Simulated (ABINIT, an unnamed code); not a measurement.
## AlHO2 (Pmn2_1): changed settings of a GW run in ABINIT

What do changed inputs do to GW on AlHO2 (Pmn2_1)?

Program: ABINIT 10.8.3. Level of theory: LDA and many-body steps on it, plane waves. Results are calculated unless marked as measured.

**1. Starting point**

The structure is orthorhombic, space group Pmn2_1 (No. 31). The conventional cell has a = 2.832 Å, b = 4.224 Å, c = 4.712 Å, α = 90.00°, β = 90.00°, γ = 90.00°. Nearest to Al lie 6 O at 1.86 to 2.03 Å. Nearest to H lie 1 O at 1.05 Å. Nearest to O lie 1 H at 1.50 Å and 3 Al at 1.86 to 1.88 Å. O has 1 H at 1.05 Å and 3 Al at 1.96 to 2.03 Å nearest. Farther neighbours and most contacts between anions are not listed.

The cell and positions come from the Crystallography Open Database and are kept as given unless a step says otherwise.

**2. Screening, 4×2×2 mesh, 53 bands, screening to 114.3 eV**

This step: ABINIT 10.8.3; RPA screening on LDA, plane waves, norm-conserving pseudopotentials.

The RPA dielectric matrix is built and inverted for each q.

Input file run.abi:

```
acell 3*1.0 Angstrom
rprim 
  2.832030000000 0.000000000000 0.000000000000
  0.000000000000 4.224170000000 0.000000000000
  0.000000000000 0.000000000000 4.712470000000
ntypat 3
znucl 13 1 8
natom 8
typat 1 1 2 2 3 3 3 3
xred 
  0.000000000000 0.725100000000 0.000000000000
  0.500000000000 0.274900000000 0.500000000000
  0.000000000000 0.800200000000 0.483400000000
  0.500000000000 0.199800000000 0.983400000000
  0.000000000000 0.501300000000 0.656000000000
  0.500000000000 0.498700000000 0.156000000000
  0.000000000000 0.000800000000 0.353000000000
  0.500000000000 0.999200000000 0.853000000000
pp_dirpath "pseudos"
pseudos "Al.upf, H.upf, O.upf"
ecut 36
ngkpt 4 2 2
nshiftk 1
shiftk 0 0 0
kptopt 1
chksymbreak 0
istwfk *1
occopt 1
irdwfk 1
optdriver 3
nband 53
ecuteps 4.2
inclvkb 2
awtr 1
symchi 1
indata_prefix "in"
outdata_prefix "out"
tmpdata_prefix "tmp"
```

On the command line:

```bash
$ OMP_NUM_THREADS=1 mpirun -n 4 abinit run.abi > log
```

The program printed:

```text
.Version 10.8.3 of ABINIT. v10.8.2 released Aug 2026.

 Symmetries : space group Pm n 2_1 (# 31); Bravais oP (primitive ortho.)
[... echo of the input left out ...]
== DATASET  1 ==================================================================
-   mpi_nproc: 4, omp_nthreads: 1 (-1 if OMP is not activated)

--- !DatasetInfo
iteration_state: {dtset: 1, }
dimensions: {natom: 8, nkpt: 12, mband: 53, nsppol: 1, nspinor: 1, nspden: 1, mpw: 3944, }
cutoff_energies: {ecut:  36.0, pawecutdg:  -1.0, }
electrons: {nelect:   3.20000000E+01, charge:   0.00000000E+00, occopt:   1.00000000E+00, tsmear:   1.00000000E-02, }

 SCREENING: Calculation of the susceptibility and dielectric matrices

 Based on a program developped by R.W. Godby, V. Olevano, G. Onida, and L. Reining.
 Incorporated in ABINIT by V. Olevano, G.-M. Rignanese, and M. Torrent.
.Using double precision arithmetic ; gwpc =  8

[... cell and pseudopotentials left out ...]
--------------------------------------------------------------------------------

 ==== K-mesh for the wavefunctions ====
 Number of points in the irreducible wedge :    12
[... list of points left out ...]
 Together with  4 symmetry operations and time-reversal symmetry
 yields    16 points in the full Brillouin Zone.

 ==== Q-mesh for the screening function ====
 Number of points in the irreducible wedge :    12
[... list of points left out ...]
 Together with  4 symmetry operations and time-reversal symmetry
 yields    16 points in the full Brillouin Zone.

 setmesh: FFT mesh size selected  =    20x   30x   36
          total number of points  =        21600

 vcoul_init : cutoff-mode = AUXILIARY_FUNCTION
 q-points for optical limit:   1
     1)      0.000010    0.000020    0.000030

- screening: taking advantage of time-reversal symmetry
- Maximum band index for partially occupied states nbvw = 16
- Remaining bands to be divided among processors   nbcw = 37
- Number of bands treated by each node ~9

 Number of electrons calculated from density =   32.0000; Expected =   32.0000
 average of density, n =  0.084113
 r_s =    1.4158
 omega_plasma =   27.9762 [eV]

 calculating chi0 at frequencies [eV] :
  1    0.000000E+00    0.000000E+00
  2    0.000000E+00    2.797618E+01

--------------------------------------------------------------------------------
  q-point number  1        q = ( 0.000000, 0.000000, 0.000000) [r.l.u.]
--------------------------------------------------------------------------------
[... chi0 elements left out ...]
 For q-point:  0.000010 0.000020 0.000030
  dielectric constant =   3.1203
  dielectric constant without local fields =   3.3063

  Average fulfillment of the sum rule on Im[epsilon] for q-point    1 :     39.13  [%]
[... wings left out ...]
  q-point number  2        q = ( 0.250000, 0.000000, 0.000000) [r.l.u.]
--------------------------------------------------------------------------------
[... chi0 elements left out ...]
  Average fulfillment of the sum rule on Im[epsilon] for q-point    2 :     51.23  [%]

 [... 10 further q-points ...]
```

The job ended after 30 s (4 MPI ranks of Arm Neoverse N1, shared host; peak memory 0.86 GiB; 2 min of CPU time).

This step gave:

| Item | Value |
| --- | --- |
| ε∞ with local fields, on this mesh, along the program's q direction | 3.120 |
| the same without local fields | 3.306 |
| plasma frequency | 27.98 eV |
| plane waves in the screening matrix | 163 |

Local fields lower ε∞ by 6 %. On a Γ-centred mesh this coarse the value itself is usually too large, while a short band sum pulls it down.

**3. Base**

The self-energy is evaluated for the states that the input lists, and the levels follow from it, in one-shot runs by the linearised quasiparticle equation.

This step: G0W0 on LDA, plane waves, norm-conserving pseudopotentials.

Edit run.abi of step 2 so:

```diff
@@ -29,8 +29,15 @@
 irdwfk 1
-optdriver 3
+optdriver 4
 nband 53
+gwcalctyp 0
+ecutsigx 36
+symsigma 1
+nkptgw 1
+kptgw 
+  0.0000000000 0.0000000000 0.0000000000
+bdgw 
+  15 18
 ecuteps 4.2
-inclvkb 2
-awtr 1
-symchi 1
+irdscr 1
+ppmodel 1
 indata_prefix "in"
```

The program printed:

```text
.Version 10.8.3 of ABINIT. v10.8.2 released Aug 2026.

 Symmetries : space group Pm n 2_1 (# 31); Bravais oP (primitive ortho.)
[... echo of the input left out ...]
== DATASET  1 ==================================================================
-   mpi_nproc: 4, omp_nthreads: 1 (-1 if OMP is not activated)

--- !DatasetInfo
iteration_state: {dtset: 1, }
dimensions: {natom: 8, nkpt: 12, mband: 53, nsppol: 1, nspinor: 1, nspden: 1, mpw: 3944, }
cutoff_energies: {ecut:  36.0, pawecutdg:  -1.0, }
electrons: {nelect:   3.20000000E+01, charge:   0.00000000E+00, occopt:   1.00000000E+00, tsmear:   1.00000000E-02, }

 SIGMA: Calculation of the GW corrections

 Based on a program developped by R.W. Godby, V. Olevano, G. Onida, and L. Reining.
 Incorporated in ABINIT by V. Olevano, G.-M. Rignanese, and M. Torrent.
.Using double precision arithmetic ; gwpc =  8

[... cell and pseudopotentials left out ...]
--------------------------------------------------------------------------------

 ==== K-mesh for the wavefunctions ====
 Number of points in the irreducible wedge :    12
[... list of points left out ...]
 Together with  4 symmetry operations and time-reversal symmetry
 yields    16 points in the full Brillouin Zone.

 ==== Q-mesh for screening function ====
 Number of points in the irreducible wedge :    12
[... list of points left out ...]
 Together with  4 symmetry operations and time-reversal symmetry
 yields    16 points in the full Brillouin Zone.

 vcoul_init : cutoff-mode = AUXILIARY_FUNCTION
 q-points for optical limit:   1
     1)      0.000010    0.000020    0.000030
 setmesh: FFT mesh size selected  =    30x   45x   50
          total number of points  =        67500

 Number of electrons calculated from density =   32.0000; Expected =   32.0000
 average of density, n =  0.084113
 r_s =    1.4158
 omega_plasma =   27.9762 [eV]

 === KS Band Gaps ===
  >>>> For spin  1
   Minimum direct gap =   6.0114 [eV], located at k-point      :   0.0000  0.0000  0.0000
   Fundamental gap    =   6.0114 [eV], Top of valence bands at :   0.0000  0.0000  0.0000
                                       Bottom of conduction at :   0.0000  0.0000  0.0000
 SIGMA fundamental parameters:
 PLASMON POLE MODEL  1
 number of plane-waves for SigmaX                 3891
 number of plane-waves for SigmaC and W            163
 number of plane-waves for wavefunctions          3891
 number of bands                                    53
 number of independent spin polarizations            1
 number of spinorial components                      1
 number of k-points in IBZ                          12
 number of q-points in IBZ                          12
 number of symmetry operations                       4
 number of k-points in BZ                           16
 number of q-points in BZ                           16
 number of frequencies for dSigma/dE                 9
 frequency step for dSigma/dE [eV]                0.25
 number of omega for Sigma on real axis              0
 max omega for Sigma on real axis  [eV]           0.00
 zcut for avoiding poles [eV]                     0.10

 EPSILON^-1 parameters (SCR file):
 dimension of the eps^-1 matrix on file            163
 dimension of the eps^-1 matrix used               163
 number of plane-waves for wavefunctions          3891
 number of bands                                    53
 number of q-points in IBZ                          12
 number of frequencies                               2
 number of real frequencies                          1
 number of imag frequencies                          1

 matrix elements of self-energy operator (all in [eV])

 Perturbative Calculation

--- !SelfEnergy_ee
iteration_state: {dtset: 1, }
kpoint     : [   0.000,    0.000,    0.000, ]
spin       : 1
KS_gap     :    6.011
QP_gap     :    8.498
Delta_QP_KS:    2.486
data: !SigmaeeData |
     Band     E0 <VxcDFT>   SigX SigC(E0)      Z dSigC/dE  Sig(E)    E-E0       E
       15   4.265 -20.436 -25.850   4.575   0.820  -0.220 -21.124  -0.688   3.577
       16   4.487 -20.268 -25.746   4.654   0.818  -0.223 -20.942  -0.675   3.813
       17  10.499 -14.157  -8.890  -3.150   0.856  -0.168 -12.346   1.812  12.310
       18  13.455 -10.364  -4.654  -3.424   0.872  -0.147  -8.372   1.993  15.448

== END DATASET(S) ==============================================================
================================================================================

 -outvars: echo values of variables after computation  --------
           etotal      0.0000000000E+00
            nband          53
             nkpt          12
          spgroup          31
 [... the other variables as echoed above ...]

 Calculation completed.
```

The job ended after 5.6 s (4 MPI ranks; peak memory 0.3 GiB).

Numbers from this step:

* G0W0 gap on the points computed: 8.497 eV
* starting gap on the mesh: 6.011 eV
* k of the valence top: 0, 0, 0
* k of the conduction bottom: 0, 0, 0
* Z at the valence top: 0.818
* Z at the conduction bottom: 0.856
* least direct G0W0 gap on the computed points: 8.497 eV

The gap on the mesh goes from 6.01 eV to 8.50 eV, a correction of +2.49 eV.

**4. Broadening of the poles**

Edit run.abi of step 3 so:

```diff
@@ -42,2 +42,3 @@
 ppmodel 1
+zcut 0.01 eV
 indata_prefix "in"
```

The program printed:

```text
.Version 10.8.3 of ABINIT. v10.8.2 released Aug 2026.

 Symmetries : space group Pm n 2_1 (# 31); Bravais oP (primitive ortho.)
[... echo of the input left out ...]
== DATASET  1 ==================================================================
-   mpi_nproc: 4, omp_nthreads: 1 (-1 if OMP is not activated)

--- !DatasetInfo
iteration_state: {dtset: 1, }
dimensions: {natom: 8, nkpt: 12, mband: 53, nsppol: 1, nspinor: 1, nspden: 1, mpw: 3944, }
cutoff_energies: {ecut:  36.0, pawecutdg:  -1.0, }
electrons: {nelect:   3.20000000E+01, charge:   0.00000000E+00, occopt:   1.00000000E+00, tsmear:   1.00000000E-02, }

 SIGMA: Calculation of the GW corrections

 Based on a program developped by R.W. Godby, V. Olevano, G. Onida, and L. Reining.
 Incorporated in ABINIT by V. Olevano, G.-M. Rignanese, and M. Torrent.
.Using double precision arithmetic ; gwpc =  8

[... cell and pseudopotentials left out ...]
--------------------------------------------------------------------------------

 ==== K-mesh for the wavefunctions ====
 Number of points in the irreducible wedge :    12
[... list of points left out ...]
 Together with  4 symmetry operations and time-reversal symmetry
 yields    16 points in the full Brillouin Zone.

 ==== Q-mesh for screening function ====
 Number of points in the irreducible wedge :    12
[... list of points left out ...]
 Together with  4 symmetry operations and time-reversal symmetry
 yields    16 points in the full Brillouin Zone.

 vcoul_init : cutoff-mode = AUXILIARY_FUNCTION
 q-points for optical limit:   1
     1)      0.000010    0.000020    0.000030
 setmesh: FFT mesh size selected  =    30x   45x   50
          total number of points  =        67500

 Number of electrons calculated from density =   32.0000; Expected =   32.0000
[...]
number of k-points in IBZ                          12
 number of q-points in IBZ                          12
 number of symmetry operations                       4
 number of k-points in BZ                           16
 number of q-points in BZ                           16
 number of frequencies for dSigma/dE                 9
 frequency step for dSigma/dE [eV]                0.25
 number of omega for Sigma on real axis              0
 max omega for Sigma on real axis  [eV]           0.00
 zcut for avoiding poles [eV]                     0.01

 EPSILON^-1 parameters (SCR file):
 dimension of the eps^-1 matrix on file            163
 dimension of the eps^-1 matrix used               163
 number of plane-waves for wavefunctions          3891
 number of bands                                    53
 number of q-points in IBZ                          12
 number of frequencies                               2
 number of real frequencies                          1
 number of imag frequencies                          1

 matrix elements of self-energy operator (all in [eV])

 Perturbative Calculation

--- !SelfEnergy_ee
iteration_state: {dtset: 1, }
kpoint     : [   0.000,    0.000,    0.000, ]
spin       : 1
KS_gap     :    6.011
QP_gap     :    8.498
Delta_QP_KS:    2.486
data: !SigmaeeData |
     Band     E0 <VxcDFT>   SigX SigC(E0)      Z dSigC/dE  Sig(E)    E-E0       E
       15   4.265 -20.436 -25.850   4.575   0.820  -0.220 -21.124  -0.688   3.577
       16   4.487 -20.268 -25.746   4.654   0.818  -0.223 -20.942  -0.675   3.813
       17  10.499 -14.157  -8.890  -3.150   0.856  -0.168 -12.346   1.812  12.310
       18  13.455 -10.364  -4.654  -3.424   0.872  -0.147  -8.371   1.993  15.448

== END DATASET(S) ==============================================================
================================================================================

 -outvars: echo values of variables after computation  --------
           etotal      0.0000000000E+00
            nband          53
             nkpt          12
          spgroup          31
 [... the other variables as echoed above ...]

 Calculation completed.
```

Run time: 5.6 s. Hardware: 4 MPI ranks; peak memory 0.29 GiB.

Numbers from this step:

| Property | Result |
| --- | --- |
| G0W0 gap on the points computed | 8.497 eV |
| starting gap on the mesh | 6.011 eV |
| k of the valence top | 0, 0, 0 |
| k of the conduction bottom | 0, 0, 0 |
| Z at the valence top | 0.818 |
| Z at the conduction bottom | 0.856 |
| least direct G0W0 gap on the computed points | 8.497 eV |

Against G0W0 in ABINIT (4×2×2 mesh, 53 bands, screening to 114.3 eV, Godby-Needs plasmon pole), the gap moves by +0.000 eV.

**5. A keyword of another program**

Edit run.abi of step 4 so:

```diff
@@ -42,3 +42,3 @@
 ppmodel 1
-zcut 0.01 eV
+ENCUTGW 100
 indata_prefix "in"
```

The program printed:

```text
.Version 10.8.3 of ABINIT. v10.8.2 released Aug 2026.

 Symmetries : space group Pm n 2_1 (# 31); Bravais oP (primitive ortho.)
================================================================================
 Values of the parameters that define the memory need of the present run
     intxc =       0    ionmov =       0      iscf =       7    lmnmax =       6
     lnmax =       6     mgfft =      50  mpssoang =       3    mqgrid =    3001
     natom =       8  nloc_mem =       1    nspden =       1   nspinor =       1
    nsppol =       1      nsym =       4    n1xccc =    2501    ntypat =       3
    occopt =       1   xclevel =       1
-    mband =          53        mffmem =           1         mkmem =           3
       mpw =        3944          nfft =       67500          nkpt =          12
================================================================================
  Rough estimation (10% accuracy) of disk space for files :
================================================================================

--------------------------------------------------------------------------------
------------- Echo of variables that govern the present computation ------------
--------------------------------------------------------------------------------
 -outvars: echo values of preprocessed input variables --------
            acell      1.8897261259E+00  1.8897261259E+00  1.8897261259E+00 Bohr

             bdgw          15      18
      chksymbreak           0
             ecut      3.60000000E+01 Hartree
          ecuteps      4.20000000E+00 Hartree
         ecutsigx      3.60000000E+01 Hartree
          ecutwfn      3.60000000E+01 Hartree
-          fftalg         312
           irdscr           1
           irdwfk           1

              ixc       -1012
[...]
2.000000  2.000000  2.000000  2.000000  2.000000  2.000000
                       2.000000  2.000000  2.000000  2.000000  0.000000  0.000000
                       0.000000  0.000000  0.000000  0.000000  0.000000  0.000000
                       0.000000  0.000000  0.000000  0.000000  0.000000  0.000000
                       0.000000  0.000000  0.000000  0.000000  0.000000  0.000000
                       0.000000  0.000000  0.000000  0.000000  0.000000  0.000000
                       0.000000  0.000000  0.000000  0.000000  0.000000  0.000000
                       0.000000  0.000000  0.000000  0.000000  0.000000
        optdriver           4
            rprim      2.8320300000E+00  0.0000000000E+00  0.0000000000E+00
[...]
spgroup          31

             xred      0.0000000000E+00  7.2510000000E-01  0.0000000000E+00
[...]
0.0000000000E+00  8.0000000000E-04  3.5300000000E-01
                       5.0000000000E-01  9.9920000000E-01  8.5300000000E-01
            znucl       13.00000    1.00000    8.00000

================================================================================

 chkinp: Checking input parameters for consistency.

--- !ERROR
message: |
    Found token: `ENCUTGW` in the input file.
    This name is not one of the registered input variable names (see
    Action: check your input file. Perhaps you mistyped the input variable,
    or specified "img", although this was not permitted for this input variable.

--- !ERROR
message: |
    Found token: `ENCUTGW` in the input file.
    This name is not one of the registered input variable names (see
    Action: check your input file. Perhaps you mistyped the input variable,
    or specified "img", although this was not permitted for this input variable.

--- from the log ---
Found token: `ENCUTGW` in the input file.
    This name is not one of the registered input variable names (see
    Action: check your input file. Perhaps you mistyped the input variable,
    or specified "img", although this was not permitted for this input variable.
```

The job ended after 0.83 s (4 MPI ranks; peak memory 0.06 GiB).

The run stopped with an error after 0.83 s.

The program's words: Found token: `ENCUTGW` in the input file. This name is not one of the registered input variable names (see Action: check your input file. Perhaps you mistyped the input variable, or specified "img", although this was not permitted for this input variable.

The fault put into this input: a keyword of another program.

**6. The runs together**

Times are wall times on 4 MPI ranks of Arm Neoverse N1, shared host, good to a factor of about two. A run's time includes the screening step that it read.

| run | mesh | bands | screening cutoff (eV) | DFT gap (eV) | gap on the mesh (eV) | direct (eV) | ε∞ used | time |
| --- | --- | --- | --- | --- | --- | --- | --- | --- |
| base | 4×2×2 | 53 | 114.3 | 6.011 | 8.497 | 8.497 | 3.12 | 36 s |
| broadening of the poles | 4×2×2 | 53 | 114.3 | 6.011 | 8.497 | 8.497 | 3.12 | 36 s |

**7. What came out**

* base: 8.497 eV
* broadening of the poles: 8.497 eV
* known limits: not at the basis limit; coarse k mesh

What this shows: Broadening of the poles: no change against base (keys changed: zcut). Bands and cutoff are finite, so the gap is not at the basis limit. The miss can reach some tenths of an eV and take either sign; the mesh is an error of its own. In the G0W0 runs levels were corrected at 1 k point alone, so a gap called «on the mesh» is the least over those, and an edge elsewhere would be missed. The 4×2×2 mesh is coarse for this cell, which bears on the long-range parts of exchange and screening.

[Paths, hosts, dates, memory and timing lines, banners, echoed tables and standing remarks are left out of the program output.]

[Logs are printed without paths, hosts, clocks, repeated set-up lines and the standing remarks that a program may print on its own settings, such as how far it seeks lower states.]

[Runs of the session that timed out or met a known fault of the program may be left out.]

[Hosts, paths, dates, database ids (printed as entryN), source tags and the programs' standing remarks are cut or masked in the printed files.]

[G0W0 gaps are taken among the corrected bands and points alone; a level outside them can change the order at an edge.]

[Where the unnamed code stands beside ABINIT at settings called matched, ABINIT's density can come from a denser mesh and the files from another edition; pairs whose starting gaps differed by over 0.03 eV were left out, so agreement reads better than it is.]
